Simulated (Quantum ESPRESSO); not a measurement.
# The states of the two spins in LiVS2

Aim: the densities of states of LiVS2 in the lowest state of several starts.

Program: Quantum ESPRESSO 7.5. Level of theory: LDA; plane waves with GBRV 1.5 LDA potentials, no spin-orbit coupling. Results are calculated unless marked as measured.

## (1) Starting point

The structure is trigonal, space group P-3m1 (No. 164). Conventional cell: a = 3.380 Å, b = 3.380 Å, c = 6.138 Å, α = 90.00°, β = 90.00°, γ = 120.00°. Nearest to Li lie 6 S at 2.54 Å. Nearest to V lie 6 S at 2.43 Å. S has 3 V at 2.43 Å and 3 Li at 2.54 Å nearest. Farther neighbours and most contacts between anions are not listed.

Coordinates:

```cif
data_structure
_symmetry_space_group_name_H-M 'P 1'
_symmetry_Int_Tables_number 1
_cell_length_a 3.3803
_cell_length_b 6.7606
_cell_length_c 6.1381
_cell_angle_alpha 90.000
_cell_angle_beta 90.000
_cell_angle_gamma 120.000
_cell_volume 121.48
loop_
_atom_site_label
_atom_site_type_symbol
_atom_site_fract_x
_atom_site_fract_y
_atom_site_fract_z
_atom_site_occupancy
Li1 Li 0.00000 0.00000 0.50000 1
Li2 Li 0.00000 0.50000 0.50000 1
V3 V 0.00000 0.00000 0.00000 1
V4 V 0.00000 0.50000 0.00000 1
S5 S 0.33333 0.33333 0.23500 1
S6 S 0.33333 0.83333 0.23500 1
S7 S 0.66667 0.16667 0.76500 1
S8 S 0.66667 0.66667 0.76500 1
```

The cell comes from the Crystallography Open Database.

## (2) Ground-state run

This state came out lowest in a comparison of starts that is told elsewhere.

File pw.in:

```
&CONTROL
  calculation = 'scf'
  prefix = 'pwscf'
  outdir = './tmp'
  pseudo_dir = './pseudo'
  disk_io = 'low'
/
&SYSTEM
  ibrav = 0
  celldm(1) = 8
  nat = 8
  ntyp = 4
  ecutwfc = 40
  ecutrho = 280
  nbnd = 43
  occupations = 'smearing'
  smearing = 'fd'
  degauss = 0.00367493
  nspin = 2
  starting_magnetization(1) = 0
  starting_magnetization(2) = 0.1538
  starting_magnetization(3) = -0.1538
  starting_magnetization(4) = 0
/
&ELECTRONS
  conv_thr = 1.6d-08
  electron_maxstep = 150
  mixing_beta = 0.3
/
ATOMIC_SPECIES
Li      6.9400 li_lda_v1.4.uspp.F.UPF
V1     50.9415 v_lda_v1.4.uspp.F.UPF
V2     50.9415 v_lda_v1.4.uspp.F.UPF
S      32.0600 s_lda_v1.4.uspp.F.UPF
CELL_PARAMETERS alat
   0.7984801523841    0.0000000000000    0.0000000000000
  -0.7984801523841    1.3830081927586    0.0000000000000
   0.0000000000000    0.0000000000000    1.4499159906957
ATOMIC_POSITIONS crystal
Li      0.0000000000    0.0000000000    0.5000000000
Li      0.0000000000    0.5000000000    0.5000000000
V1      0.0000000000    0.0000000000    0.0000000000
V2      0.0000000000    0.5000000000    0.0000000000
S       0.3333333333    0.3333333334    0.2350000000
S       0.3333333333    0.8333333333    0.2350000000
S       0.6666666667    0.1666666666    0.7650000000
S       0.6666666667    0.6666666666    0.7650000000
K_POINTS automatic
6 3 6 0 0 0
```

Started as:

```
> OMP_NUM_THREADS=1 mpirun -n 4 pw.x -nk 4 -in pw.in > pw.out
```

Output:

```text
Program PWSCF v.7.5 starts

     Message from routine setup:
     using ibrav=0 with symmetry is DISCOURAGED, use correct ibrav instead

     K-points division:     npool     =       4
     Subspace diagonalization in iterative solution of the eigenvalue problem:

     bravais-lattice index     =            0
     lattice parameter (alat)  =       8.0000  a.u.
     unit-cell volume          =     819.7882 (a.u.)^3
     number of atoms/cell      =            8
     number of atomic types    =            4
     number of electrons       =        56.00
     number of Kohn-Sham states=           43
     kinetic-energy cutoff     =      40.0000  Ry
     charge density cutoff     =     280.0000  Ry
     scf convergence threshold =      1.6E-08
     mixing beta               =       0.3000
     number of iterations used =            8  plain     mixing
     Exchange-correlation=  SLA  PZ   NOGX NOGC
                           (   1   1   0   0   0   0   0)

     celldm(1)=   8.000000  celldm(2)=   0.000000  celldm(3)=   0.000000
     celldm(4)=   0.000000  celldm(5)=   0.000000  celldm(6)=   0.000000

     crystal axes: (cart. coord. in units of alat)
               a(1) = (   0.798480   0.000000   0.000000 )
               a(2) = (  -0.798480   1.383008   0.000000 )
               a(3) = (   0.000000   0.000000   1.449916 )

     reciprocal axes: (cart. coord. in units 2 pi/alat)
               b(1) = (  1.252379  0.723062 -0.000000 )
               b(2) = (  0.000000  0.723062  0.000000 )
               b(3) = (  0.000000 -0.000000  0.689695 )

     PseudoPot. # 1 for Li read from file:
     li_lda_v1.4.uspp.F.UPF
     Pseudo is Ultrasoft, Zval =  3.0

     PseudoPot. # 2 for V  read from file:
     v_lda_v1.4.uspp.F.UPF
     Pseudo is Ultrasoft + core correction, Zval = 13.0

     PseudoPot. # 3 for V  read from file:
     v_lda_v1.4.uspp.F.UPF
     Pseudo is Ultrasoft + core correction, Zval = 13.0

     PseudoPot. # 4 for S  read from file:
     s_lda_v1.4.uspp.F.UPF
     Pseudo is Ultrasoft + core correction, Zval =  6.0

     atomic species   valence    mass     pseudopotential
     Li                3.00     6.94000     Li( 1.00)
     V1               13.00    50.94150     V ( 1.00)
     V2               13.00    50.94150     V ( 1.00)
     S                 6.00    32.06000     S ( 1.00)

     Starting magnetic structure
     atomic species   magnetization
     Li              0.000
     V1              0.154
     V2             -0.154
     S               0.000

      4 Sym. Ops., with inversion, found

   Cartesian axes

     site n.     atom                  positions (alat units)
         1        Li     tau(   1) = (   0.0000000   0.0000000   0.7249580  )
         2        Li     tau(   2) = (  -0.3992401   0.6915041   0.7249580  )
         3        V1     tau(   3) = (   0.0000000   0.0000000   0.0000000  )
         4        V2     tau(   4) = (  -0.3992401   0.6915041   0.0000000  )
         5        S      tau(   5) = (  -0.0000000   0.4610027   0.3407303  )
         6        S      tau(   6) = (  -0.3992401   1.1525068   0.3407303  )
         7        S      tau(   7) = (   0.3992401   0.2305014   1.1091857  )
         8        S      tau(   8) = (   0.0000000   0.9220055   1.1091857  )

     number of k points=    40  Fermi-Dirac smearing, width (Ry)=  0.0037
                       cart. coord. in units 2pi/alat
        k(    1) = (   0.0000000   0.0000000   0.0000000), wk =   0.0092593
        k(    2) = (   0.0000000   0.0000000   0.1149492), wk =   0.0185185
        k(    3) = (   0.0000000   0.0000000   0.2298984), wk =   0.0185185
        k(    4) = (   0.0000000   0.0000000  -0.3448476), wk =   0.0092593
        k(    5) = (   0.0000000   0.2410205   0.0000000), wk =   0.0185185
        [... 35 further k-points ...]

     Dense  grid:    64773 G-vectors     FFT dimensions: (  36,  72,  64)

     Smooth grid:    28039 G-vectors     FFT dimensions: (  25,  54,  48)

     Check: negative core charge=   -0.000001
     Generating pointlists ...
     new r_m :   0.2476 (alat units)  1.9804 (a.u.) for type    1
     new r_m :   0.2365 (alat units)  1.8917 (a.u.) for type    2
     new r_m :   0.2365 (alat units)  1.8917 (a.u.) for type    3
     new r_m :   0.2365 (alat units)  1.8917 (a.u.) for type    4

     Initial potential from superposition of free atoms

     starting charge      55.0963, renormalised to      56.0000

     negative rho (up, down):  7.719E-04 7.719E-04
     Starting wfcs are   46 randomized atomic wfcs

     Self-consistent Calculation

     iteration #  1     ecut=    40.00 Ry     beta= 0.30
     Davidson diagonalization with overlap
     ethr =  1.00E-02,  avg # of iterations =  5.3

     negative rho (up, down):  1.011E-03 1.011E-03

     total energy              =    -414.79277555 Ry
     estimated scf accuracy    <       3.18673516 Ry

     total magnetization       =     0.00 Bohr mag/cell
     absolute magnetization    =     1.96 Bohr mag/cell

     iteration #  2     ecut=    40.00 Ry     beta= 0.30
     Davidson diagonalization with overlap
     ethr =  5.69E-03,  avg # of iterations =  2.3

     negative rho (up, down):  8.287E-04 8.287E-04

     total energy              =    -414.80256832 Ry
     estimated scf accuracy    <       7.45737868 Ry

     total magnetization       =     0.00 Bohr mag/cell
     absolute magnetization    =     3.64 Bohr mag/cell

     [... further iterations left out ...]

     iteration # 17     ecut=    40.00 Ry     beta= 0.30
     Davidson diagonalization with overlap
     ethr =  3.15E-10,  avg # of iterations =  1.4

     negative rho (up, down):  9.161E-04 9.161E-04

     total energy              =    -415.79515367 Ry
     estimated scf accuracy    <       0.00000009 Ry

     total magnetization       =    -0.00 Bohr mag/cell
     absolute magnetization    =     2.14 Bohr mag/cell

     iteration # 18     ecut=    40.00 Ry     beta= 0.30
     Davidson diagonalization with overlap
     ethr =  1.62E-10,  avg # of iterations =  1.6

     negative rho (up, down):  9.161E-04 9.161E-04

     Magnetic moment per site  (integrated on atomic sphere of radius R)
     atom   1 (R=0.248)  charge=  2.3849  magn= -0.0001
     atom   2 (R=0.248)  charge=  2.3849  magn=  0.0001
     atom   3 (R=0.236)  charge= 10.8084  magn=  0.8552
     atom   4 (R=0.236)  charge= 10.8085  magn= -0.8552
     atom   5 (R=0.236)  charge=  4.1980  magn= -0.0009
     atom   6 (R=0.236)  charge=  4.1980  magn=  0.0010
     atom   7 (R=0.236)  charge=  4.1980  magn=  0.0010
     atom   8 (R=0.236)  charge=  4.1980  magn= -0.0009

     End of self-consistent calculation

     [... lines left out ...]
     the Fermi energy is     8.8036 ev

!    total energy              =    -415.79515369 Ry
     estimated scf accuracy    <          6.0E-09 Ry
     smearing contrib. (-TS)   =      -0.00189791 Ry
     internal energy E=F+TS    =    -415.79325578 Ry

     The total energy is F=E-TS. E is the sum of the following terms:
     one-electron contribution =    -211.74486740 Ry
     hartree contribution      =     123.21145581 Ry
     xc contribution           =     -79.08754779 Ry
     ewald contribution        =    -248.17229639 Ry

     total magnetization       =    -0.00 Bohr mag/cell
     absolute magnetization    =     2.14 Bohr mag/cell

     convergence has been achieved in  18 iterations

=------------------------------------------------------------------------------=
   JOB DONE.
=------------------------------------------------------------------------------=
```

Run time: 86 s. Hardware: 4 MPI ranks of Arm Neoverse V2, shared host; peak memory 0.8 GiB; 5.7 min of CPU time.

Spin moment in the atom's sphere by atom:

```
atom  spin moment in the atom's sphere (μB)
 Li1                                  0.000
 Li2                                  0.000
  V3                                  0.855
  V4                                 -0.855
  S5                                 -0.001
  S6                                  0.001
  S7                                  0.001
  S8                                 -0.001
```

Read from the output:

* smearing term TS: 0.02582 eV
* magnetization: 0 μB
* absolute magnetization: 2.139 μB
* final state: antiferromagnetic

[end of part 1 of 2]

[Logs and program files are shortened in this print: banners, set-up blocks, solver, clock and traceback lines can be left out without a mark of their own.]

[Logs are printed without paths, hosts, clocks, repeated set-up lines and the standing remarks that a program may print on its own settings, such as how far it seeks lower states.]

[Hosts, paths, dates, database ids (printed as entryN), source tags and the programs' standing remarks are cut or masked in the printed files.]

[Where a cell is said to come from a database of computed structures, the database is the Materials Project.]
